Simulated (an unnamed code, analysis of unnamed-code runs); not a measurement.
# Where V_Cl puts its levels in the gap of AlClO (Pmmn)

Wanted: the transition levels of a vacancy in AlClO (Pmmn), from a cell of 48 host atoms with 1 Cl taken out.

Main program and level: unnamed code; place-levels on PBEsol runs: charge-transition levels and formation energies with image-charge correction and potential alignment at the atomic sites.

## 1. Starting point

The cell holds 47 atoms: 16 Al, 15 Cl and 16 O. Cell: a = 9.610 Å, b = 9.610 Å, c = 8.287 Å, α = 90.0°, β = 90.0°, γ = 81.6°. It derives from AlClO (space group Pmmn). Nearest the centre at fractional (0.500, 0.500, 0.698): Al14 at 2.30 Å, Al25 at 2.30 Å, O46 at 2.89 Å, Cl18 at 3.14 Å, Cl30 at 3.14 Å, O33 at 3.20 Å, O44 at 3.20 Å, O22 at 3.20 Å.

As a file:

```xyz
47
Lattice="6.2777 7.2757 0.0000 -6.2777 7.2757 0.0000 0.0000 0.0000 8.2875" Properties=species:S:1:pos:R:3 pbc="T T T"
Al   -1.5694    3.6379    7.4646
Al    1.5694    3.6379    7.4646
Al    0.0000    1.8189    0.8229
Al    0.0000    5.4568    0.8229
Cl    0.0000    0.0000    5.7877
Cl    0.0000    3.6379    5.7877
Cl   -1.5694    1.8189    2.4998
Cl    1.5694    1.8189    2.4998
O    -1.5694    1.8189    7.8999
O     1.5694    1.8189    7.8999
O     0.0000    0.0000    0.3876
O     0.0000    3.6379    0.3876
Al   -4.7083    7.2757    7.4646
Al   -1.5694    7.2757    7.4646
Al   -3.1389    5.4568    0.8229
Al   -3.1389    9.0947    0.8229
Cl   -3.1389    3.6379    5.7877
Cl   -3.1389    7.2757    5.7877
Cl   -4.7083    5.4568    2.4998
Cl   -1.5694    5.4568    2.4998
O    -4.7083    5.4568    7.8999
O    -1.5694    5.4568    7.8999
O    -3.1389    3.6379    0.3876
O    -3.1389    7.2757    0.3876
Al    1.5694    7.2757    7.4646
Al    4.7083    7.2757    7.4646
Al    3.1389    5.4568    0.8229
Al    3.1389    9.0947    0.8229
Cl    3.1389    3.6379    5.7877
Cl    3.1389    7.2757    5.7877
Cl    1.5694    5.4568    2.4998
Cl    4.7083    5.4568    2.4998
O     1.5694    5.4568    7.8999
O     4.7083    5.4568    7.8999
O     3.1389    3.6379    0.3876
O     3.1389    7.2757    0.3876
Al   -1.5694   10.9136    7.4646
Al    1.5694   10.9136    7.4646
Al    0.0000    9.0947    0.8229
Al    0.0000   12.7325    0.8229
Cl    0.0000   10.9136    5.7877
Cl   -1.5694    9.0947    2.4998
Cl    1.5694    9.0947    2.4998
O    -1.5694    9.0947    7.8999
O     1.5694    9.0947    7.8999
O     0.0000    7.2757    0.3876
O     0.0000   10.9136    0.3876
```

The host's dielectric constants go in as inputs: (3.43, 2.94, 3.12) for the electrons alone, (9.45, 5.08, 4.65) with the ions, computed on the host (DFPT, PBEsol, on the LDA cell), and a cell off the functional's own equilibrium shifts the ionic part.

The cell's shortest repeat is 8.3 Å.

## 2. What was run first

A transition level is the Fermi level at which two charge states cost the same, so each charge needs its own total energy, at its own relaxed structure.

Random displacements of about 0.08 Å break the site symmetry at the start, so that the relaxation can reach a distorted minimum if there is one. Forces are taken at the zone centre alone. The cell holds 1 electron fewer than the neutral one, with a uniform background that keeps it neutral on the whole.

The sampling was tested on the host first: at the k-points planned (1x1x1 Gamma-centred) its energy lies 0.004 eV an atom from the dense-mesh value, under the bound of 0.02 eV set for this test; that bounds the host's error, not the defect's.

One state's input; the others differ in charge, spin, start and seed, and in occupations where the table says so.

qp1.relax_smeared/input.yaml

```yaml
crystal:
  lattice:
    - [3.13885122, 3.63786706, 0.0]
    - [-3.13885122, 3.63786706, 0.0]
    - [0.0, 0.0, 8.28747699]
  atoms:
    - { symbol: Al, position: [0.25, 0.75, 0.90070797] }
    - { symbol: Al, position: [0.75, 0.25, 0.90070797] }
    - { symbol: Al, position: [0.25, 0.25, 0.09929203] }
    - { symbol: Al, position: [0.75, 0.75, 0.09929203] }
    - { symbol: Cl, position: [0.0, 0.0, 0.69836152] }
    - { symbol: Cl, position: [0.5, 0.5, 0.69836152] }
    - { symbol: Cl, position: [0.0, 0.5, 0.30163848] }
    - { symbol: Cl, position: [0.5, 0.0, 0.30163848] }
    - { symbol: O, position: [0.0, 0.5, 0.95323127] }
    - { symbol: O, position: [0.5, 0.0, 0.95323127] }
    - { symbol: O, position: [0.0, 0.0, 0.04676873] }
    - { symbol: O, position: [0.5, 0.5, 0.04676873] }
  supercell: [2, 2, 1]
  defects: [{ vacancy: 40 }]
total_charge: 1
basis:
  ecutwfc: 420
  xc_grid: 2
hamiltonian:
  xc: pbesol
kpoints:
  mp_grid: { grid: [1, 1, 1] }
scf:
  occupations: { method: fermi_dirac, width: 0.01 }
  max_iter: 80
output:
  forces: true
  charged_corrections: { epsilon: [3.43, 2.94, 3.12], static_epsilon: [9.45, 5.08, 4.65] }
relax:
  f_tol: 0.01
  max_steps: 80
  random_displacement: { amplitude: 0.08, seed: 7 }
checkpoint:
  write: "../qp1.relax_smeared.run"
  compress: false
  write_wavefunctions: true
  write_every: 100000
```

The run is started by

```sh
$ dft run input.yaml --threads 4 --pin off --max-ram 7536MiB --backend cpu --events-out ev --progress --plain --runs-dir out
```

The run of this state that the levels use, under PBEsol:

qp1.point/input.yaml

```yaml
crystal:
  checkpoint: "../qp1.relax_smeared.run"
  host: checkpoint
total_charge: 1
basis:
  ecutwfc: 420
  xc_grid: 2
hamiltonian:
  xc: pbesol
kpoints:
  mp_grid: { grid: [1, 1, 1] }
scf:
  occupations: { method: fermi_dirac, width: 0.01 }
  max_iter: 80
output:
  forces: true
  eigenvalues: true
  charged_corrections:
    epsilon: [3.43, 2.94, 3.12]
    static_epsilon: [9.45, 5.08, 4.65]
    defect_position: [0.5, 0.5, 0.698362]
  eigenstates: { localisation: true }
  populations: true
  band_densities: [{ bands: [v1, v1] }, { bands: [c1, c1] }]
  write_density: true
  write_potential: true
  volumetric_format: npy
checkpoint:
  read: "../qp1.relax_smeared.run"
  write: "../qp1.point.run"
  compress: false
  write_wavefunctions: false
  write_every: 100000
```

Relaxations under PBEsol at the zone centre alone; times on 4 threads of Intel Xeon 6975P-C (Granite Rapids), shared host:

```
charge  moment (μB)  occupations    outcome  steps  largest displacement against the far atoms (Å)  time
    +1            0  fermi-dirac  converged      6                                            0.21  10 s
     0            1  fermi-dirac  converged      6                                            0.12  16 s
```

Single points under PBEsol at the zone centre alone; times on 4 threads of Intel Xeon 6975P-C (Granite Rapids), shared host:

```
charge  moment (μB)  occupations    outcome   time
    +1            0  fermi-dirac  converged  1.8 s
     0            1  fermi-dirac  converged  6.1 s
```

Distances (Å) from the ideal centre to the nearest atoms after relaxation with PBEsol:

```
charge  moment (μB)       1.       2.      3.       4.       5.      6.
     0            1  Al 2.27  Al 2.28  O 2.98  Cl 3.01  Cl 3.02  O 3.20
    +1            0  Al 2.50  Al 2.50  O 2.68  Cl 2.95  Cl 2.96  O 3.19
```

## 3. place-levels, PBEsol

A charged cell interacts with its images and the background, and its potential has another zero than the host's. place-levels removes the first by a point-charge model, screened by the static dielectric constant since the ions have relaxed around the charge, and the second by comparing potentials at atoms far from the defect.

The host is a run of the defect-free crystal in the same cutoffs, grids and k-points, so that basis and sampling errors cancel in part in the differences. Its band edges come from a run of the primitive cell that searches the zone for them. The host is run in a cell of 12 atoms on a matching mesh. Chemical potentials are energies per atom of Cl (Cl2 molecule), run with the same functional and cutoff.

levels.point.yaml

```yaml
host:
  run: host.point.run
  levels_from: { run: edges.point.run }
states: [qp1.point.run, q0_M1.point.run]
geometry_from:
  qp1.point.run: qp1.relax_smeared.run
  q0_M1.point.run: q0_M1.relax_smeared.run
  host.point.run: host.relax.run
chemical_potentials:
  Cl:
    energy: -1060.711994
    dataset: "<sha256 of the dataset>"
epsilon: [3.43, 2.94, 3.12]
static_epsilon: [9.45, 5.08, 4.65]
vertical:
  - { from: qp1.point.run, to: qp1.point_neutral.run }
```

The run is started by

```sh
$ dft place-levels levels.point.yaml -- --threads 4 --pin off --max-ram 7536MiB
```

Numbers of over 12 decimals in the logs are rounded to 6 here.

Output:

```text
[... repeated set-up lines and file paths are left out, and long positions are rounded to six places ...]
(+1/0) 3.593 eV above the valence edge, 2.055 eV under the conduction edge
formation energy of charge +1: +0.385 eV with the Fermi level at the valence edge
formation energy of charge 0: +3.978 eV with the Fermi level at the valence edge
vertical +1 to 0: no energy, since no alignment is typed
  the change from vertical[0].from (qp1.point.run) to vertical[0].to (qp1.point_neutral.run): by its potential at epsilon [3.43, 2.94, 3.12] it stands at 0.500 0.499 0.785, with an rms radius of about 2.5 Å (1.6 1.6 1.1 Å across the planes of the cell's [...]
  edges by pbesol of host.levels_from (edges.point.run), its mesh sampled to repeats of 28.25 Å (the valence edge +0.009 eV and the conduction edge -0.001 eV from those of the host's own run), gap 5.648 eV; the host is sampled to repeats of 8.29 Å
  the defect's cells are sampled to repeats of 8.29 Å, like sampling
  charge +1: -33355.4014 eV with its correction of -0.007 eV, at epsilon [9.45, 5.08, 4.65], aligned at sites: -0.3784 eV, mean over 30 atomic sites at or beyond 4.14 Å from the host's site at [0.5000, 0.5000, 0.6982] by the defect at [0.5000, 0.5000, [...]
  charge 0: +0.000 eV for its dipole among its images, +0.000 omitted
  of states[0] (qp1.point.run): its only k-point is the zone centre, where a defect's energies can be off by tenths of an eV or more: see "From the zone centre to a mesh" in the quickstart; [...]
  of states[1] (q0_M1.point.run): its only k-point is the zone centre, where a defect's energies can be off by tenths of an eV or more: see "From the zone centre to a mesh" in the quickstart; [...]
  of vertical[0].from (qp1.point.run): its only k-point is the zone centre, where a defect's energies can be off by tenths of an eV or more: see "From the zone centre to a mesh" in the quickstart; [...]
  of vertical[0].to (qp1.point_neutral.run): its only k-point is the zone centre, where a defect's energies can be off by tenths of an eV or more: see "From the zone centre to a mesh" in the quickstart; [...]
```

Elapsed: 0.14 s, on 4 threads of Intel Xeon 6975P-C (Granite Rapids), shared host.

Levels between the charges placed, in eV above the valence top:

```
        gap (eV)  (+1/0)
PBEsol      5.65    3.59
```

Corrections by state:

```
charge  moment (μB)  image terms and alignment (eV)  band filling (eV)                               ε used  over the lowest of its charge, as the program ranks them, band filling apart (eV)
    +1          0.0                          -0.007                  -  principal values (4.65, 5.08, 9.45)                                                                              0.000
     0          1.0                           0.000                  -                                    -                                                                              0.000
```

The charged structures listed were also run neutral, and place-levels reads from each pair, by the potential or the spins, how wide the charge is by which they differ; that can be the carrier of either run.

```
charge  rms radius (Å)  spread where it is widest against the cell (Å)  wide from (Å)  reading
    +1             2.5                                            1.63           1.65   narrow
```

The neutral runs of these pairs need not share the spin of the lowest neutral state, and very wide values only mean spread over the cell.

From the program's caveats on the states, each cut to its opening words:

- charge +1, 0 (1 μB): its only k-point is the zone centre, where a defect's energies can be off by tenths of an eV or more
- charge +1: its displacements don't fall off away from the defect: farther atoms stand 0.034 Å off the host's places
- charge 0 (1 μB): its displacements don't fall off away from the defect: farther atoms stand 0.02 Å off the host's places
- charge 0 (1 μB): flagged: stability check not made

Chemical potentials of the elements' reference phases, run alike. Formation energy by charge state (elemental references; gap 5.65 eV):

```
charge  at valence top (eV)  at conduction bottom (eV)  correction included (eV)
    +1                 0.39                       6.03                     -0.01
     0                 3.98                       3.98                      0.00
```

```json
{"Fermi level (eV)": "0.00", "lowest formation energy (eV)": "0.39"}
{"Fermi level (eV)": "0.51", "lowest formation energy (eV)": "0.90"}
{"Fermi level (eV)": "1.03", "lowest formation energy (eV)": "1.41"}
{"Fermi level (eV)": "1.54", "lowest formation energy (eV)": "1.92"}
{"Fermi level (eV)": "2.05", "lowest formation energy (eV)": "2.44"}
{"Fermi level (eV)": "2.57", "lowest formation energy (eV)": "2.95"}
{"Fermi level (eV)": "3.08", "lowest formation energy (eV)": "3.47"}
{"Fermi level (eV)": "3.60", "lowest formation energy (eV)": "3.98"}
{"Fermi level (eV)": "4.11", "lowest formation energy (eV)": "3.98"}
{"Fermi level (eV)": "4.62", "lowest formation energy (eV)": "3.98"}
{"Fermi level (eV)": "5.14", "lowest formation energy (eV)": "3.98"}
{"Fermi level (eV)": "5.65", "lowest formation energy (eV)": "3.98"}
```

## 4. Results

```
gap of the host                                                             : 5.65 eV (PBEsol)
level (plus 1/0)                                                            : 3.59 eV above the valence top
lowest of the charges placed, just above the valence top (0.02 eV)          : +1
lowest of the charges placed, just below the conduction bottom (0.02 eV)    : 0
lowest formation energy at mid-gap of the charges run, elemental references : 3.21 eV
```

In words: Of the charges placed (0 and +1), the lowest changes at 3.59 eV (+1/0) above the valence top, in a gap of 5.65 eV. Charges above +1 and below 0 were not placed, so these runs say nothing of levels that involve them. States placed: +1 at 0 μB; 0 at 1 μB. Other spin states or structures, where not listed, weren't placed. Limits: sampling at the zone centre alone can move energies of charged and open-shell states by tenths of an eV or more in cells of this size; the images are only 8.3 Å apart; PBEsol makes the gap too small and tends to spread out bound carriers; where a gas molecule sets a chemical potential or the host's formation energy, its binding is uncorrected.

[Logs are printed without paths, hosts, clocks, repeated set-up lines and the standing remarks that a program may print on its own settings, such as how far it seeks lower states.]

[Hosts, paths, dates, database ids (printed as entryN), source tags and the programs' standing remarks are cut or masked in the printed files.]

[Where a table of states has a column of steps, it counts the stored structures, which are thinned; the runs took as many ionic steps or more.]

[A defect's name tells the site on which it was built; relaxed atoms can leave that site.]

[For some hosts the program warned that the k-mesh of the response run may be too coarse for force constants and the static dielectric constant; such warnings are not shown here.]
